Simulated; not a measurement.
# Collinear magnetic orders of Mn2N, part 2 of 3

Aim: find out whether Mn2N carries moments, and which collinear order costs least.

Plane-wave spin-polarised DFT; first run at PBEsol with U = 4 eV on Mn d; each input names its own settings.

So far, largest site moment (μB): step 2 (order 1, typed as ferro ++) 3.20; step 3 (start 2: antiferro +−) 3.32.

## Step 4: Start 3: antiferro q=(0,0,1/2) +−+−

Level of this step: PBEsol with U = 4 eV on Mn d; plane-wave spin-polarised DFT, collinear, PAW, self-consistent single point; PAW set soft_1.

Wavevectors q are in fractions of the reciprocal vectors of the first cell as typed.

To compare like with like, the orbital state of the lowest run so far is carried over.

This order needs a doubled cell of 6 atoms.

The input, input.yaml:

```yaml
crystal:
  lattice:
    - [2.8242717409, 0.0, 0.0]
    - [-1.4121358704, 2.4458910748, 0.0]
    - [0.0, 0.0, 8.80333]
  atoms:
    - { symbol: Mn, position: [0.33333333, 0.66666667, 0.1225805], spin: 4.5 }
    - { symbol: Mn, position: [0.33333333, 0.66666667, 0.6225805], spin: -4.5 }
    - { symbol: Mn, position: [0.66666667, 0.33333333, 0.3774195], spin: 4.5 }
    - { symbol: Mn, position: [0.66666667, 0.33333333, 0.8774195], spin: -4.5 }
    - { symbol: "N", position: [0.0, 0.0, 0.25] }
    - { symbol: "N", position: [0.0, 0.0, 0.75] }
magnetization:
  spin_polarized: true
kpoints:
  mp_grid: { grid: [12, 12, 3] }
hamiltonian:
  xc: pbesol
  hubbard:
    occupation_matrices:
      a0_more:
        matrix:
          - [0.9607, 0.0, 0.0, 0.0, 0.0]
          - [0.0, 0.9277, 0.0, 0.0, 0.0318]
          - [0.0, 0.0, 0.9277, 0.0318, 0.0]
          - [0.0, 0.0, 0.0318, 0.9555, 0.0]
          - [0.0, 0.0318, 0.0, 0.0, 0.9555]
      a0_less:
        matrix:
          - [0.0937, 0.0, 0.0, 0.0, 0.0]
          - [0.0, 0.1951, 0.0, 0.0, -0.101]
          - [0.0, 0.0, 0.1951, -0.101, 0.0]
          - [0.0, 0.0, -0.101, 0.1658, 0.0]
          - [0.0, -0.101, 0.0, 0.0, 0.1658]
      a1_more:
        matrix:
          - [0.9607, 0.0, 0.0, 0.0, 0.0]
          - [0.0, 0.9277, 0.0, 0.0, 0.0318]
          - [0.0, 0.0, 0.9277, 0.0318, 0.0]
          - [0.0, 0.0, 0.0318, 0.9555, 0.0]
          - [0.0, 0.0318, 0.0, 0.0, 0.9555]
      a1_less:
        matrix:
          - [0.0937, 0.0, 0.0, 0.0, 0.0]
          - [0.0, 0.1951, 0.0, 0.0, -0.101]
          - [0.0, 0.0, 0.1951, -0.101, 0.0]
          - [0.0, 0.0, -0.101, 0.1658, 0.0]
          - [0.0, -0.101, 0.0, 0.0, 0.1658]
    sites:
      - { site: 0, l: d, u_eff: 4.0, starting_ns: [{ spin: up, occupation_matrix: a0_more }, { spin: down, occupation_matrix: a0_less }] }
      - { site: 1, l: d, u_eff: 4.0, starting_ns: [{ spin: up, occupation_matrix: a0_less }, { spin: down, occupation_matrix: a0_more }] }
      - { site: 2, l: d, u_eff: 4.0, starting_ns: [{ spin: up, occupation_matrix: a1_more }, { spin: down, occupation_matrix: a1_less }] }
      - { site: 3, l: d, u_eff: 4.0, starting_ns: [{ spin: up, occupation_matrix: a1_less }, { spin: down, occupation_matrix: a1_more }] }
    projectors: ortho-atomic
  pseudopotentials: { kind: paw, paw: { folder: soft_1 }, xc_functional: pbe }
scf:
  occupations: { method: fermi_dirac, width: 0.05 }
  lower_state_search: "off"
checkpoint:
  write: ground.run
  compress: false
  write_wavefunctions: false
  write_every: 100000
```

Command:

```console
$ dft run input.yaml --threads 4 --pin off --max-ram 8192MiB --backend cpu --events-out ev --progress --plain --runs-dir out
```

Numbers of over 12 decimals in the logs are rounded to 6 here.

The log of the run:

```text
[...]
Crystal: 6 atoms, lattice volume = 60.812 Å³
Basis set: ecut = 420 eV, 1193 PW (Γ)
Bands: 53, of which v1, the nominal top of the filled ones, is band 35 counted from 1 (34 counted from 0)
Symmetry: 12 space group operations
[...]
k-points: 50 of 432
[...]
Starting moments: Σ|m| = 18 μB on 4 of 6 sites
[...]
Free energy (F): -16222.017565 eV
[...]
Internal energy: -16221.978942 eV  (E = F + TS)
E sigma→0 (E₀):  -16221.998254 eV
Entropy (-TS):   -0.038624 eV (-6.437 meV/atom)
Fermi energy:    17.505087 eV
[...]
--- Specified on-site occupations, and those of the state reported ---
  electrons in the specified blocks: 22.1704 specified, 22.0907 found
[...]
Occupation matrices written to <dir>
[key lines of the parts left out:]
SCF converged after 15 iterations
Magnetization: 0.0000 μB (35.0000 up, 35.0000 down)
```

Wall time 4.3 s (4 threads of Arm Neoverse V1, shared host); peak memory 0.54 GiB.

Site moment by atom:

```
atom  site moment (μB)
 Mn1              3.32
 Mn2             -3.32
 Mn3              3.32
 Mn4             -3.32
  N5             -0.08
  N6              0.08
```

The run ends antiferromagnetic, with moments up to 3.32 μB, 8.28 meV an atom below the first run in free energy.

## Step 5: Run 4 (antiferro q=(0,1/2,1/2) +−−+)

A self-consistent run from these starting moments shows which magnetic state they lead to.

The shells start from the occupation matrices of the lowest run so far, in the hope that the orders share one orbital state.

This order needs a doubled cell of 6 atoms.

This run holds the same structure in another cell (b 2.824 → 5.649 Å, c 8.803 → 5.230 Å, α 90.0 → 57.3°, β 90.0 → 105.7°).

input.yaml: that of step 4 with these lines changed.

```diff
@@ -3,11 +3,11 @@
     - [2.8242717409, 0.0, 0.0]
-    - [-1.4121358704, 2.4458910748, 0.0]
-    - [0.0, 0.0, 8.80333]
+    - [-2.8242717408, 4.8917821496, 0.0]
+    - [-1.4121358704, 2.4458910748, 4.401665]
   atoms:
-    - { symbol: Mn, position: [0.33333333, 0.66666667, 0.1225805], spin: 4.5 }
-    - { symbol: Mn, position: [0.33333333, 0.66666667, 0.6225805], spin: -4.5 }
-    - { symbol: Mn, position: [0.66666667, 0.33333333, 0.3774195], spin: 4.5 }
-    - { symbol: Mn, position: [0.66666667, 0.33333333, 0.8774195], spin: -4.5 }
-    - { symbol: "N", position: [0.0, 0.0, 0.25] }
-    - { symbol: "N", position: [0.0, 0.0, 0.75] }
+    - { symbol: Mn, position: [0.33333333, 0.210752835, 0.245161], spin: 4.5 }
+    - { symbol: Mn, position: [0.33333333, 0.710752835, 0.245161], spin: -4.5 }
+    - { symbol: Mn, position: [0.66666667, 0.789247165, 0.754839], spin: -4.5 }
+    - { symbol: Mn, position: [0.66666667, 0.289247165, 0.754839], spin: 4.5 }
+    - { symbol: "N", position: [0.0, 0.75, 0.5] }
+    - { symbol: "N", position: [0.0, 0.25, 0.5] }
 magnetization:
@@ -15,3 +15,3 @@
 kpoints:
-  mp_grid: { grid: [12, 12, 3] }
+  mp_grid: { grid: [12, 6, 12] }
 hamiltonian:
@@ -51,4 +51,4 @@
       - { site: 1, l: d, u_eff: 4.0, starting_ns: [{ spin: up, occupation_matrix: a0_less }, { spin: down, occupation_matrix: a0_more }] }
-      - { site: 2, l: d, u_eff: 4.0, starting_ns: [{ spin: up, occupation_matrix: a1_more }, { spin: down, occupation_matrix: a1_less }] }
-      - { site: 3, l: d, u_eff: 4.0, starting_ns: [{ spin: up, occupation_matrix: a1_less }, { spin: down, occupation_matrix: a1_more }] }
+      - { site: 2, l: d, u_eff: 4.0, starting_ns: [{ spin: up, occupation_matrix: a1_less }, { spin: down, occupation_matrix: a1_more }] }
+      - { site: 3, l: d, u_eff: 4.0, starting_ns: [{ spin: up, occupation_matrix: a1_more }, { spin: down, occupation_matrix: a1_less }] }
     projectors: ortho-atomic
```

The log of the run:

```text
[...]
Crystal: 6 atoms, lattice volume = 60.812 Å³
Basis set: ecut = 420 eV, 1187 PW (Γ)
Bands: 53, of which v1, the nominal top of the filled ones, is band 35 counted from 1 (34 counted from 0)
Symmetry: 4 space group operations
[...]
k-points: 242 of 864
[...]
Starting moments: Σ|m| = 18 μB on 4 of 6 sites
[...]
Free energy (F): -16223.383631 eV
[...]
Internal energy: -16223.361788 eV  (E = F + TS)
E sigma→0 (E₀):  -16223.372710 eV
Entropy (-TS):   -0.021843 eV (-3.641 meV/atom)
Fermi energy:    17.650028 eV
[...]
--- Specified on-site occupations, and those of the state reported ---
  electrons in the specified blocks: 22.1704 specified, 22.0783 found
[...]
Occupation matrices written to <dir>
[key lines of the parts left out:]
SCF converged after 13 iterations
Magnetization: 0.0000 μB (35.0000 up, 35.0000 down)
```

Wall time 18 s (4 threads); peak memory 1.3 GiB.

The run ends antiferromagnetic, with moments up to 3.36 μB, 236 meV an atom below the first run in free energy.

## Step 6: Start 5: antiferro q=(0,1/2,0) +−−+

The density is converged from the given moments; the state reached depends on that start.

The shells start from the occupation matrices of the lowest run so far, in the hope that the orders share one orbital state.

This order needs a doubled cell of 6 atoms.

This run holds the same structure in another cell (c 5.230 → 4.402 Å, α 57.3 → 90.0°, β 105.7 → 90.0°).

The input, input.yaml:

```yaml
crystal:
  lattice:
    - [2.8242717409, 0.0, 0.0]
    - [-2.8242717408, 4.8917821496, 0.0]
    - [0.0, 0.0, 4.401665]
  atoms:
    - { symbol: Mn, position: [0.33333333, 0.333333335, 0.245161], spin: 4.5 }
    - { symbol: Mn, position: [0.33333333, 0.833333335, 0.245161], spin: -4.5 }
    - { symbol: Mn, position: [0.66666667, 0.166666665, 0.754839], spin: -4.5 }
    - { symbol: Mn, position: [0.66666667, 0.666666665, 0.754839], spin: 4.5 }
    - { symbol: "N", position: [0.0, 0.0, 0.5] }
    - { symbol: "N", position: [0.0, 0.5, 0.5] }
magnetization:
  spin_polarized: true
kpoints:
  mp_grid: { grid: [12, 6, 6] }
hamiltonian:
  xc: pbesol
  hubbard:
    occupation_matrices:
      a0_more:
        matrix:
          - [0.9786, 0.0, -0.0009, -0.007, 0.0]
          - [0.0, 0.9256, 0.0, 0.0, 0.0412]
          - [-0.0009, 0.0, 0.929, 0.0438, 0.0]
          - [-0.007, 0.0, 0.0438, 0.9506, 0.0]
          - [0.0, 0.0412, 0.0, 0.0, 0.9446]
      a0_less:
        matrix:
          - [0.1295, 0.0, 0.0091, 0.013, 0.0]
          - [0.0, 0.1819, 0.0, 0.0, -0.0705]
          - [0.0091, 0.0, 0.1843, -0.0831, 0.0]
          - [0.013, 0.0, -0.0831, 0.1413, 0.0]
          - [0.0, -0.0705, 0.0, 0.0, 0.1541]
      a1_more:
        matrix:
          - [0.9786, 0.0, -0.0009, -0.007, 0.0]
          - [0.0, 0.9256, 0.0, 0.0, 0.0412]
          - [-0.0009, 0.0, 0.929, 0.0438, 0.0]
          - [-0.007, 0.0, 0.0438, 0.9506, 0.0]
          - [0.0, 0.0412, 0.0, 0.0, 0.9446]
      a1_less:
        matrix:
          - [0.1295, 0.0, 0.0091, 0.013, 0.0]
          - [0.0, 0.1819, 0.0, 0.0, -0.0705]
          - [0.0091, 0.0, 0.1843, -0.0831, 0.0]
          - [0.013, 0.0, -0.0831, 0.1413, 0.0]
          - [0.0, -0.0705, 0.0, 0.0, 0.1541]
    sites:
      - { site: 0, l: d, u_eff: 4.0, starting_ns: [{ spin: up, occupation_matrix: a0_more }, { spin: down, occupation_matrix: a0_less }] }
      - { site: 1, l: d, u_eff: 4.0, starting_ns: [{ spin: up, occupation_matrix: a0_less }, { spin: down, occupation_matrix: a0_more }] }
      - { site: 2, l: d, u_eff: 4.0, starting_ns: [{ spin: up, occupation_matrix: a1_less }, { spin: down, occupation_matrix: a1_more }] }
      - { site: 3, l: d, u_eff: 4.0, starting_ns: [{ spin: up, occupation_matrix: a1_more }, { spin: down, occupation_matrix: a1_less }] }
    projectors: ortho-atomic
  pseudopotentials: { kind: paw, paw: { folder: soft_1 }, xc_functional: pbe }
scf:
  occupations: { method: fermi_dirac, width: 0.05 }
  lower_state_search: "off"
checkpoint:
  write: ground.run
  compress: false
  write_wavefunctions: false
  write_every: 100000
```

The log of the run:

```text
[...]
Crystal: 6 atoms, lattice volume = 60.812 Å³
Basis set: ecut = 420 eV, 1175 PW (Γ)
Bands: 53, of which v1, the nominal top of the filled ones, is band 35 counted from 1 (34 counted from 0)
Symmetry: 4 space group operations
[...]
k-points: 134 of 432
[...]
Starting moments: Σ|m| = 18 μB on 4 of 6 sites
[...]
Free energy (F): -16223.914764 eV
[...]
Internal energy: -16223.901971 eV  (E = F + TS)
E sigma→0 (E₀):  -16223.908368 eV
Entropy (-TS):   -0.012793 eV (-2.132 meV/atom)
Fermi energy:    17.568226 eV
[...]
--- Specified on-site occupations, and those of the state reported ---
  electrons in the specified blocks: 22.0780 specified, 22.0200 found
[...]
Occupation matrices written to <dir>
[key lines of the parts left out:]
SCF converged after 14 iterations
Magnetization: 0.0000 μB (35.0000 up, 35.0000 down)
```

Run time: 11 s. Hardware: 4 threads; peak memory 0.86 GiB.

The run ends antiferromagnetic, with moments up to 3.41 μB, 324 meV an atom below the first run in free energy.

## Step 7: Run 6 (antiferro q=(0,1/2,1/2) +−−+)

The same order again, its shells started from the orbital state of the lowest run.

The input, input.yaml:

```yaml
crystal:
  lattice:
    - [2.8242717409, 0.0, 0.0]
    - [-2.8242717408, 4.8917821496, 0.0]
    - [-1.4121358704, 2.4458910748, 4.401665]
  atoms:
    - { symbol: Mn, position: [0.33333333, 0.210752835, 0.245161], spin: 4.5 }
    - { symbol: Mn, position: [0.33333333, 0.710752835, 0.245161], spin: -4.5 }
    - { symbol: Mn, position: [0.66666667, 0.789247165, 0.754839], spin: -4.5 }
    - { symbol: Mn, position: [0.66666667, 0.289247165, 0.754839], spin: 4.5 }
    - { symbol: "N", position: [0.0, 0.75, 0.5] }
    - { symbol: "N", position: [0.0, 0.25, 0.5] }
magnetization:
  spin_polarized: true
kpoints:
  mp_grid: { grid: [12, 6, 12] }
hamiltonian:
  xc: pbesol
  hubbard:
    occupation_matrices:
      a0_more:
        matrix:
          - [0.9774, 0.0, 0.003, -0.0081, 0.0]
          - [0.0, 0.9319, 0.0, 0.0, 0.0396]
          - [0.003, 0.0, 0.9262, 0.0355, 0.0]
          - [-0.0081, 0.0, 0.0355, 0.9632, 0.0]
          - [0.0, 0.0396, 0.0, 0.0, 0.9461]
      a0_less:
        matrix:
          - [0.102, 0.0, 0.0028, 0.0209, 0.0]
          - [0.0, 0.1969, 0.0, 0.0, -0.0592]
          - [0.0028, 0.0, 0.1726, -0.0761, 0.0]
          - [0.0209, 0.0, -0.0761, 0.1313, 0.0]
          - [0.0, -0.0592, 0.0, 0.0, 0.1574]
      a1_more:
        matrix:
          - [0.9774, 0.0, 0.003, -0.0081, 0.0]
          - [0.0, 0.9319, 0.0, 0.0, 0.0396]
          - [0.003, 0.0, 0.9262, 0.0355, 0.0]
          - [-0.0081, 0.0, 0.0355, 0.9632, 0.0]
          - [0.0, 0.0396, 0.0, 0.0, 0.9461]
      a1_less:
        matrix:
          - [0.102, 0.0, 0.0028, 0.0209, 0.0]
          - [0.0, 0.1969, 0.0, 0.0, -0.0592]
          - [0.0028, 0.0, 0.1726, -0.0761, 0.0]
          - [0.0209, 0.0, -0.0761, 0.1313, 0.0]
          - [0.0, -0.0592, 0.0, 0.0, 0.1574]
    sites:
      - { site: 0, l: d, u_eff: 4.0, starting_ns: [{ spin: up, occupation_matrix: a0_more }, { spin: down, occupation_matrix: a0_less }] }
      - { site: 1, l: d, u_eff: 4.0, starting_ns: [{ spin: up, occupation_matrix: a0_less }, { spin: down, occupation_matrix: a0_more }] }
      - { site: 2, l: d, u_eff: 4.0, starting_ns: [{ spin: up, occupation_matrix: a1_less }, { spin: down, occupation_matrix: a1_more }] }
      - { site: 3, l: d, u_eff: 4.0, starting_ns: [{ spin: up, occupation_matrix: a1_more }, { spin: down, occupation_matrix: a1_less }] }
    projectors: ortho-atomic
  pseudopotentials: { kind: paw, paw: { folder: soft_1 }, xc_functional: pbe }
scf:
  occupations: { method: fermi_dirac, width: 0.05 }
  lower_state_search: "off"
checkpoint:
  write: ground.run
  compress: false
  write_wavefunctions: false
  write_every: 100000
```

The log of the run:

```text
[...]
Crystal: 6 atoms, lattice volume = 60.812 Å³
Basis set: ecut = 420 eV, 1187 PW (Γ)
Bands: 53, of which v1, the nominal top of the filled ones, is band 35 counted from 1 (34 counted from 0)
Symmetry: 4 space group operations
[...]
k-points: 242 of 864
[...]
Starting moments: Σ|m| = 18 μB on 4 of 6 sites
[...]
Free energy (F): -16223.383631 eV
[...]
Internal energy: -16223.361791 eV  (E = F + TS)
E sigma→0 (E₀):  -16223.372711 eV
Entropy (-TS):   -0.021840 eV (-3.640 meV/atom)
Fermi energy:    17.649991 eV
[...]
--- Specified on-site occupations, and those of the state reported ---
  electrons in the specified blocks: 22.0200 specified, 22.0783 found
[...]
Occupation matrices written to <dir>
[key lines of the parts left out:]
SCF converged after 13 iterations
Magnetization: 0.0000 μB (35.0000 up, 35.0000 down)
```

Run time: 19 s. Hardware: 4 threads; peak memory 1.3 GiB; 75 s of CPU time.

The run ends antiferromagnetic, with moments up to 3.36 μB, 236 meV an atom below the first run in free energy.

It ends on the same state as the earlier run of this order.

## Step 8: Start 7: antiferro +−

The same order again, its shells started from the orbital state of the lowest run.

The input, input.yaml:

```yaml
crystal:
  lattice:
    - [2.8242717409, 0.0, 0.0]
    - [-1.4121358704, 2.4458910748, 0.0]
    - [0.0, 0.0, 4.401665]
  atoms:
    - { symbol: Mn, position: [0.33333333, 0.66666667, 0.245161], spin: 4.5 }
    - { symbol: Mn, position: [0.66666667, 0.33333333, 0.754839], spin: -4.5 }
    - { symbol: "N", position: [0.0, 0.0, 0.5] }
magnetization:
  spin_polarized: true
kpoints:
  mp_grid: { grid: [12, 12, 6] }
hamiltonian:
  xc: pbesol
  hubbard:
    occupation_matrices:
      a0_more:
        matrix:
          - [0.9774, 0.0, 0.003, -0.0081, 0.0]
          - [0.0, 0.9319, 0.0, 0.0, 0.0396]
          - [0.003, 0.0, 0.9262, 0.0355, 0.0]
          - [-0.0081, 0.0, 0.0355, 0.9632, 0.0]
          - [0.0, 0.0396, 0.0, 0.0, 0.9461]
      a0_less:
        matrix:
          - [0.102, 0.0, 0.0028, 0.0209, 0.0]
          - [0.0, 0.1969, 0.0, 0.0, -0.0592]
          - [0.0028, 0.0, 0.1726, -0.0761, 0.0]
          - [0.0209, 0.0, -0.0761, 0.1313, 0.0]
          - [0.0, -0.0592, 0.0, 0.0, 0.1574]
      a1_more:
        matrix:
          - [0.9774, 0.0, 0.003, -0.0081, 0.0]
          - [0.0, 0.9319, 0.0, 0.0, 0.0396]
          - [0.003, 0.0, 0.9262, 0.0355, 0.0]
          - [-0.0081, 0.0, 0.0355, 0.9632, 0.0]
          - [0.0, 0.0396, 0.0, 0.0, 0.9461]
      a1_less:
        matrix:
          - [0.102, 0.0, 0.0028, 0.0209, 0.0]
          - [0.0, 0.1969, 0.0, 0.0, -0.0592]
          - [0.0028, 0.0, 0.1726, -0.0761, 0.0]
          - [0.0209, 0.0, -0.0761, 0.1313, 0.0]
          - [0.0, -0.0592, 0.0, 0.0, 0.1574]
    sites:
      - { site: 0, l: d, u_eff: 4.0, starting_ns: [{ spin: up, occupation_matrix: a0_more }, { spin: down, occupation_matrix: a0_less }] }
      - { site: 1, l: d, u_eff: 4.0, starting_ns: [{ spin: up, occupation_matrix: a1_less }, { spin: down, occupation_matrix: a1_more }] }
    projectors: ortho-atomic
  pseudopotentials: { kind: paw, paw: { folder: soft_1 }, xc_functional: pbe }
scf:
  occupations: { method: fermi_dirac, width: 0.05 }
  lower_state_search: "off"
checkpoint:
  write: ground.run
  compress: false
  write_wavefunctions: false
  write_every: 100000
```

The log of the run:

```text
Warning: crystal.symmetry: narrowed to the stabiliser of the occupation matrices — unitary ops 6 → 2, anti-unitary 6 → 2; lowered by the specified shells (site 0, l: d), (site 1, l: d); largest admitted image defect 4.3e-12, smallest excluded 3.1e-2 — at a splitting's scale: the group the occupation matrices' own texture admits
[...]
Crystal: 3 atoms, lattice volume = 30.406 Å³
[...]
Free energy (F): -8111.399120 eV
[...]
Internal energy: -8111.376832 eV  (E = F + TS)
E sigma→0 (E₀):  -8111.387976 eV
Entropy (-TS):   -0.022288 eV (-7.429 meV/atom)
Fermi energy:    17.388144 eV
[...]
--- Specified on-site occupations, and those of the state reported ---
  electrons in the specified blocks: 11.0100 specified, 11.0849 found
[...]
Occupation matrices written to <dir>
[key lines of the parts left out:]
SCF converged after 15 iterations
Magnetization: -0.0001 μB (17.5000 up, 17.5000 down)
```

The job ended after 20 s (4 threads; peak memory 0.67 GiB).

The run ends antiferromagnetic, with moments up to 3.32 μB, 138 meV an atom below the first run in free energy.

It ends on the same state as the earlier run of this order.

(Part 2 of 3 ends here.)

[Logs and program files are shortened in this print: banners, set-up blocks, solver, clock and traceback lines can be left out without a mark of their own.]

[Logs are printed without paths, hosts, clocks, repeated set-up lines and the standing remarks that a program may print on its own settings, such as how far it seeks lower states.]

[Hosts, paths, dates, database ids (printed as entryN), source tags and the programs' standing remarks are cut or masked in the printed files.]

[Where a cell is said to come from a database of computed structures, the database is the Materials Project.]
